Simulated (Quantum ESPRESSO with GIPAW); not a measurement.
# 17O and 47Ti NMR of BaTiO3, calculated

Wanted: NMR shieldings for each site of BaTiO3.

Method: DFT, PBE, plane-wave PAW (pslibrary 1.0.0 recipes), scalar-relativistic, GIPAW; a patched development version of the program, in Quantum ESPRESSO with GIPAW 8.0dev (patched build).

## Step 1: Set-up

It takes space group P4mm (No. 99, tetragonal). The conventional cell has a = 4.000 Å, b = 4.000 Å, c = 4.018 Å, α = 90.00°, β = 90.00°, γ = 90.00°. Nearest to Ba lie 12 O at 2.79 to 2.88 Å. Nearest to Ti lie 6 O at 1.86 to 2.16 Å. O has 2 Ti at 2.00 Å and 4 Ba at 2.79 to 2.88 Å nearest. Nearest to O lie 2 Ti at 1.86 to 2.16 Å and 4 Ba at 2.83 Å. Farther neighbours and most contacts between anions are not listed.

The cell is an entry of the Crystallography Open Database; it need not be the form that is stable at ambient conditions.

This structure had its atoms relaxed beforehand (DFT, PBE, plane-wave PAW (pslibrary 1.0.0 recipes), Quantum ESPRESSO with GIPAW), starting from the database entry, since shieldings follow bond lengths closely.

## Step 2: The SCF step

First the ground state. The response equations take the occupied wavefunctions as exact, so conv_thr is set much tighter than for an energy. No empty states are asked for: the response is solved without them. The mesh has a spacing of 0.23 Å⁻¹ at most. The PAW files were made with ld1.x from the pslibrary 1.0.0 recipes, with GIPAW reconstruction switched on.

Contents of scf.in:

```
&control
  calculation = 'scf'
  prefix = 'x'
  outdir = './tmp/'
  pseudo_dir = './'
/
&system
  ibrav = 0
  nat = 5
  ntyp = 3
  ecutwfc = 60
  ecutrho = 580
  nbnd = 20
/
&electrons
  conv_thr = 1.0d-10
  mixing_beta = 0.7
  electron_maxstep = 100
/
ATOMIC_SPECIES
  Ba 137.327 Ba.pbe-spn-kjpaw_psl.1.0.0-gipaw.UPF
  Ti 47.867 Ti.pbe-spn-kjpaw_psl.1.0.0-gipaw.UPF
  O 15.999 O.pbe-n-kjpaw_psl.1.0.0-gipaw.UPF
CELL_PARAMETERS angstrom
  3.99980000 0.00000000 0.00000000
  0.00000000 3.99980000 0.00000000
  0.00000000 0.00000000 4.01800000
ATOMIC_POSITIONS crystal
  Ba 0.00000000 0.00000000 0.00104869
  Ti 0.50000000 0.50000000 0.48710379
  O 0.00000000 0.50000000 0.51544426
  O 0.50000000 0.00000000 0.51544426
  O 0.50000000 0.50000000 0.02395901
K_POINTS automatic
  7 7 7 1 1 1
```

Run with:

```bash
> mpirun -np 4 pw.x -nk 4 -in scf.in > scf.out
```

What it wrote:

```text
[...]
as large as its charge; the limit is 4.5
     Functions over the limit replaced by smooth ones with the moment of the charge, as mend_augmentation asks: 4
     This moves results (see INPUT_PW). Waves and levels in the save fit builds from 8.0dev_s219 on
     using ibrav=0 with symmetry is DISCOURAGED, use correct ibrav instead

     bravais-lattice index     =            0
     lattice parameter (alat)  =       7.5585  a.u.
     unit-cell volume          =     433.7935 (a.u.)^3
     number of atoms/cell      =            5
     number of atomic types    =            3
     number of electrons       =        40.00
     number of Kohn-Sham states=           20
     kinetic-energy cutoff     =      60.0000  Ry
     charge density cutoff     =     580.0000  Ry
     scf convergence threshold =      1.0E-10
     mixing beta               =       0.7000
     number of iterations used =            8  plain     mixing
     Exchange-correlation= SLA-PW-PBX-PBC
                           (   1   4   3   4   0   0   0)
[...]
Ba               10.00   137.32700     Ba( 1.00)
     Ti               12.00    47.86700     Ti( 1.00)
     O                 6.00    15.99900     O ( 1.00)

      8 Sym. Ops. (no inversion) found
[...]
number of k points=    40
[...]
Dense  grid:   102107 G-vectors     FFT dimensions: (  60,  60,  60)

     Smooth grid:    27257 G-vectors     FFT dimensions: (  40,  40,  40)

     Check: negative core charge=   -0.000002

     Initial potential from superposition of free atoms

     starting charge      39.9815, renormalised to      40.0000
     Starting wfcs are   27 randomized atomic wfcs

     Self-consistent Calculation

     iteration #  1     ecut=    60.00 Ry     beta= 0.70
     Davidson diagonalization with overlap
     ethr =  1.00E-02,  avg # of iterations =  1.0

     total energy              =    -743.99319023 Ry
     estimated scf accuracy    <       2.39426206 Ry

     iteration #  2     ecut=    60.00 Ry     beta= 0.70
     Davidson diagonalization with overlap
     c_bands:  1 eigenvalues not converged
     ethr =  5.99E-03,  avg # of iterations = 13.4

     total energy              =    -742.07764313 Ry
     estimated scf accuracy    <      24.07089611 Ry

     iteration #  3     ecut=    60.00 Ry     beta= 0.70
     Davidson diagonalization with overlap
     ethr =  5.99E-03,  avg # of iterations =  9.8

     total energy              =    -745.33504570 Ry
     estimated scf accuracy    <       0.60645357 Ry

[...]
c_bands: 2 eigenvalues not converged on the other pools
[...]
total energy              =    -745.56430677 Ry
[...]
iteration # 37     ecut=    60.00 Ry     beta= 0.70
     Davidson diagonalization with overlap
     ethr =  1.27E-12,  avg # of iterations =  2.2

     total energy              =    -745.56430677 Ry
     estimated scf accuracy    <          2.5E-10 Ry

     iteration # 38     ecut=    60.00 Ry     beta= 0.70
     Davidson diagonalization with overlap
     ethr =  6.15E-13,  avg # of iterations =  3.6

     End of self-consistent calculation
     [one-electron energies left out]

!    total energy              =    -745.56430677 Ry
     total all-electron energy =    -18431.120858 Ry
     estimated scf accuracy    <          9.0E-11 Ry

     The total energy is the sum of the following terms:
     one-electron contribution =     -68.61354309 Ry
     hartree contribution      =      60.39380966 Ry
     xc contribution           =     -61.43506183 Ry
     ewald contribution        =    -206.85090668 Ry
     one-center paw contrib.   =    -469.05860483 Ry

     convergence has been achieved in  38 iterations
[...]
JOB DONE.
```

The job ended after 75 s (4 MPI ranks of Arm Neoverse V2, shared host; peak memory 0.82 GiB; 5 min of CPU time).

It converged in 38 cycles to an estimated accuracy of 9e-11 Ry, on 40 irreducible k-points.

## Step 3: Shieldings

The job finds the current that a weak uniform field induces (applied as a long wave, q_gipaw) and the field that this current makes at each nucleus. On atoms with p or d valence electrons much of the paramagnetic part arises close to the nucleus, where the PAW partial waves rebuild the true states. pawproj makes the reconstruction use the PAW data sets' own projectors.

Contents of nmr.in:

```
&inputgipaw
  job = 'nmr'
  prefix = 'x'
  tmp_dir = './tmp/'
  restart_mode = 'from_scratch'
  verbosity = 'low'
  q_gipaw = 0.01
  spline_ps = .true.
  conv_threshold = 1.0d-11
  use_nmr_macroscopic_shape = .false.
  pawproj(1) = .true.
  pawproj(2) = .true.
  pawproj(3) = .true.
/
```

Run with:

```bash
> mpirun -np 4 gipaw.x -in nmr.in > nmr.out
```

What it wrote:

```text
[banner, memory and clock lines left out]
[a note of our patched build left out]

     Parallelizing q-star over 1 images

     IMPORTANT: XC functional enforced from input :
     Exchange-correlation= PBE
                           (   1   4   3   4   0   0   0)
     Any further DFT definition will be discarded
     Please, verify this is what you really want

     In Ba.pbe-spn-kjpaw_psl.1.0.0-gipaw.UPF the largest augmentation function (projectors 4 and 5, L = 2) is 15.9 times
     as large as its charge; the limit is 4.5
     Functions over the limit replaced by smooth ones with the moment of the charge, as in the saved run: 4

     Check: negative core charge=   -0.000002
[...]
projs nearly linearly dependent: l=0  n1,n2= 1, 2  s=  0.99046270
[...]
alpha_pv=    113.0435 eV

     spline_ps is .false., expect some extrapolation errors

     q-space interpolation up to    72.00 Rydberg

     GIPAW job: nmr
     NMR macroscopic correction: no
[...]
Computing the magnetic susceptibility     isolve=0    ethr=  0.1000E-10
     Starting from scratch
     k-point #    1 of    40      pool #  1    cpu time:       1.4
[...]
End of magnetic susceptibility calculation

     f-sum rule (1st term):
           -40.6770          0.0000          0.0000
             0.0000        -40.6770          0.0000
             0.0000          0.0000        -40.6501

     f-sum rule (2nd term):
            -1.0339          0.0000          0.0000
             0.0000         -1.0339          0.0000
             0.0000          0.0000         -1.0555

     f-sum rule (should be   -41.7071):
           -41.7109          0.0000          0.0000
             0.0000        -41.7109          0.0000
             0.0000          0.0000        -41.7056

[... susceptibilities left out ...]
     Contributions to the NMR chemical shifts: -------------------------------

     Macroscopic shape contribution in ppm:                    0.00
             0.0000          0.0000          0.0000
             0.0000          0.0000          0.0000
             0.0000          0.0000          0.0000

     Core contribution in ppm:

     Atom  1  Ba  pos: (  0.000000  0.000000  0.001053)  core sigma:        6129.78
     Atom  2  Ti  pos: (  0.500000  0.500000  0.489320)  core sigma:        1409.38
     Atom  3  O   pos: (  0.000000  0.500000  0.517790)  core sigma:         271.07
     Atom  4  O   pos: (  0.500000  0.000000  0.517790)  core sigma:         271.07
     Atom  5  O   pos: (  0.500000  0.500000  0.024068)  core sigma:         271.07

     Bare contribution in ppm:

     Atom  1  Ba  pos: (  0.000000  0.000000  0.001053)  bare sigma:          98.09
[...]
Atom  2  Ti  pos: (  0.500000  0.500000  0.489320)  bare sigma:        -276.40
[...]
Atom  3  O   pos: (  0.000000  0.500000  0.517790)  bare sigma:        -104.95
[...]
Atom  4  O   pos: (  0.500000  0.000000  0.517790)  bare sigma:        -104.95
[...]
Atom  5  O   pos: (  0.500000  0.500000  0.024068)  bare sigma:        -114.01
[...]
Diamagnetic contribution in ppm:

     Atom  1  Ba  pos: (  0.000000  0.000000  0.001053)  dia sigma:         -38.79
[...]
Atom  2  Ti  pos: (  0.500000  0.500000  0.489320)  dia sigma:          13.36
[...]
Atom  3  O   pos: (  0.000000  0.500000  0.517790)  dia sigma:          17.22
[...]
Atom  4  O   pos: (  0.500000  0.000000  0.517790)  dia sigma:          17.22
[...]
Atom  5  O   pos: (  0.500000  0.500000  0.024068)  dia sigma:          17.20
[...]
Paramagnetic contribution in ppm:

     Atom  1  Ba  pos: (  0.000000  0.000000  0.001053)  para sigma:       -3756.60
[...]
Atom  2  Ti  pos: (  0.500000  0.500000  0.489320)  para sigma:        -721.06
[...]
Atom  3  O   pos: (  0.000000  0.500000  0.517790)  para sigma:        -272.47
[...]
Atom  4  O   pos: (  0.500000  0.000000  0.517790)  para sigma:        -272.47
[...]
Atom  5  O   pos: (  0.500000  0.500000  0.024068)  para sigma:        -291.43
[...]
Paramagnetic US occ-occ contribution in ppm:

     Atom  1  Ba  pos: (  0.000000  0.000000  0.001053)  para_oo sigma:          -5.27
[...]
Atom  2  Ti  pos: (  0.500000  0.500000  0.489320)  para_oo sigma:          -6.53
[...]
Atom  3  O   pos: (  0.000000  0.500000  0.517790)  para_oo sigma:           2.52
[...]
Atom  4  O   pos: (  0.500000  0.000000  0.517790)  para_oo sigma:           2.52
[...]
Atom  5  O   pos: (  0.500000  0.500000  0.024068)  para_oo sigma:           2.37
[...]
Paramagnetic US L_R Q_R contribution in ppm:

     Atom  1  Ba  pos: (  0.000000  0.000000  0.001053)  para_lq sigma:        2411.58
[...]
Atom  2  Ti  pos: (  0.500000  0.500000  0.489320)  para_lq sigma:        -797.25
[...]
Atom  3  O   pos: (  0.000000  0.500000  0.517790)  para_lq sigma:        -249.62
[...]
Atom  4  O   pos: (  0.500000  0.000000  0.517790)  para_lq sigma:        -249.62
[...]
Atom  5  O   pos: (  0.500000  0.500000  0.024068)  para_lq sigma:        -251.78
[...]
Total NMR chemical shifts in ppm: ---------------------------------------
     (adopting the Simpson convention for anisotropy and asymmetry)-----------

     Atom  1  Ba  pos: (  0.000000  0.000000  0.001053)  Total sigma:        4838.80
          4832.6858         -0.0000         -0.0000
             0.0000       4832.6858          0.0000
             0.0000          0.0000       4851.0161

     Ba      1    anisotropy:     18.33    eta:    0.0000
[...]
Atom  2  Ti  pos: (  0.500000  0.500000  0.489320)  Total sigma:        -378.50
          -395.7676          0.0000         -0.0000
            -0.0000       -395.7676         -0.0000
            -0.0000         -0.0000       -343.9527

     Ti      2    anisotropy:     51.81    eta:    0.0000
[...]
Atom  3  O   pos: (  0.000000  0.500000  0.517790)  Total sigma:        -336.22
           -31.0828          0.0000         -0.0000
            -0.0000       -458.2770         -0.0000
             0.0000          0.0000       -519.3104

     O       3    anisotropy:    457.71    eta:    0.2000
[...]
Atom  4  O   pos: (  0.500000  0.000000  0.517790)  Total sigma:        -336.22
[... its tensor is left out ...]
     Atom  5  O   pos: (  0.500000  0.500000  0.024068)  Total sigma:        -366.57
          -548.7934          0.0000         -0.0000
            -0.0000       -548.7934         -0.0000
            -0.0000         -0.0000         -2.1160

     O       5    anisotropy:    546.68    eta:    0.0000
[...]
```

Run time: 7.2 min. Hardware: 4 MPI ranks; peak memory 0.56 GiB.

The f-sum rule is met to 0.0038 of 41.7 (0.009 %). Converged shieldings require that this miss be small, but a small miss does not prove them. This build smooths some augmentation functions of the files as it reads them, which, it says, moves results; by how much was not measured here.

From the symmetric part of each tensor, with principal values σ11 ≤ σ22 ≤ σ33: σ_iso is their mean, the span is σ33 − σ11 and the skew 3(σ_iso − σ22)/span. (gipaw.x prints an anisotropy in another convention.)

```tsv
site	atom no.	atoms in cell	σ_iso (ppm)	span (ppm)	skew
Ba	1	1	4839	18	1.00
Ti	2	1	-378	52	1.00
O(1)	3	2	-336.2	488.2	0.75
O(2)	5	1	-366.6	546.7	1.00
```

The macroscopic shape term is switched off. For a spherical sample the valence susceptibility of this run would add about 4 ppm to every site, a rough estimate, since the susceptibility converges slowly and lacks part of the PAW terms. Differences within the crystal don't depend on it, but shieldings of different compounds can't be compared to better than a few ppm without it.

An axis of order three or more runs through Ba, Ti and O(2), so two principal values coincide and the skew is ±1. In this run the largest span is that of O(2) (site symmetry 4mm), with principal values -548.8, -548.8 and -2.1 ppm.

How the isotropic values are made up (ppm). The core part is that of the free atom's core; bare is the current of the smooth valence states; the last two are what the PAW spheres add to the diamagnetic and the paramagnetic current:

```tsv
site	core	bare	reconstruction, dia	reconstruction, para
Ba	6129.8	98.1	-38.8	-1350.3
Ti	1409.4	-276.4	13.4	-1524.8
O(1)	271.1	-104.9	17.2	-519.6
O(2)	271.1	-114.0	17.2	-540.8
```

17O, 47Ti and 137Ba also have a quadrupolar coupling here. It is not given: on PAW files the efg job of this gipaw.x leaves out the augmentation charge of neighbouring atoms and can miss by tens of per cent.

## Step 4: NMR parameters by site

Covalently bonded atoms count as neighbours within 1.18 times the sum of their radii. Otherwise a cation's neighbours lie within 1.2 times its shortest bond (1.3 for large cations, each anion's radius taken off where they differ), and an anion's are the cations that count it.

```tsv
site	atom no.	atoms in cell	surroundings	bonds (Å)	σ_iso (ppm)
Ba	1	1	BaO12	2.79 to 2.88	4839
Ti	2	1	TiO6	1.86 to 2.16	-378
O(1)	3	2	bound to Ti2Ba4	2.00 to 2.88	-336.2
O(2)	5	1	bound to Ti2Ba4	1.86 to 2.83	-366.6
```

The 2 O sites spread over 30.3 ppm in shielding, from O(2) (least shielded) to O(1).

## Step 5: What the settings change

Each row names what was changed: another mesh tests the sampling of the zone; another functional shows how far the paramagnetic term hangs on the exchange-correlation form; another cutoff tests the basis.

Changes of σ_iso (ppm) against the run above (PBE, cutoffs 60 and 580 Ry, mesh 7×7×7, 34 min). Times are CPU times of pw.x and gipaw.x together, on 4 MPI ranks of Arm Neoverse V2, shared host; on a shared host they are rough. A run is marked as doubtful where the f-sum miss passes 0.015 electrons, or that much for each three atoms in larger cells (with Tl, Pb, Hg, Bi or Sn a third of that, or a mesh spacing over 0.26 Å⁻¹), or where the susceptibility is unphysically large.

```tsv
run	CPU time	f-sum miss	Ba	Ti	O(1)	O(2)
mesh 9×9×9	68 min	0.0031	+0.4	+0.9	+0.7	+0.1
LDA	32 min	0.0041	-100.0	-37.3	-25.7	-24.4
cutoffs 40 and 480 Ry (marked)	14 min	0.031	+1.1	+20.6	+3.7	+4.4
mesh 5×5×5 (marked)	18 min	0.044	-2.2	-10.2	-8.3	-2.6
Wu-Cohen	33 min	0.0039	-56.9	-7.5	-12.4	-11.6
```

The largest move is -100.0 ppm, on Ba, from LDA.

## Step 6: Summary of results

```
17O shielding without shape term   : -366.6, -336.2 ppm
47Ti shielding without shape term  : -378 ppm
137Ba shielding without shape term : 4839 ppm
```

What this shows: 17O has 2 sites, in the ratio 1:2: O(2) (bound to Ti2Ba4) at a shielding of -366.6 and O(1) (bound to Ti2Ba4) at a shielding of -336.2 ppm, shape term left out. A shift needs a reference, δ = σ_ref − σ, fixed on measured compounds; for 17O of this kind at this level too few were at hand, or they scattered too widely about a line, so none is given. Going to mesh 9×9×9 changes no isotropic shielding by more than 0.88 ppm, so the main run is converged in that respect. A higher cutoff was not carried through on these files. The largest change with the functional is 100.0 ppm in absolute shielding; part of that drops out once each functional has its own reference line. Spin-orbit coupling is missing, which matters for Ba. The scalar-relativistic files are used with non-relativistic response operators, which weighs most on the heavy atoms' own shieldings. This build of gipaw.x prints that it is not audited and that its numbers are no references by themselves. It also reports spline_ps as false although the input sets it; why was not traced. pw.x warned of eigenvalues not converged in some cycles of 4 ground-state runs, which then met the threshold.

[Banner, clock, file and message-heading lines were taken out of the pw.x and gipaw.x logs.]

[Logs are printed without paths, hosts, clocks, repeated set-up lines and the standing remarks that a program may print on its own settings, such as how far it seeks lower states.]

[Hosts, paths, dates, database ids (printed as entryN), source tags and the programs' standing remarks are cut or masked in the printed files.]

[Where no reference line passes its bar on scatter, no shift is given, so a measured shift of this compound may stand uncompared.]
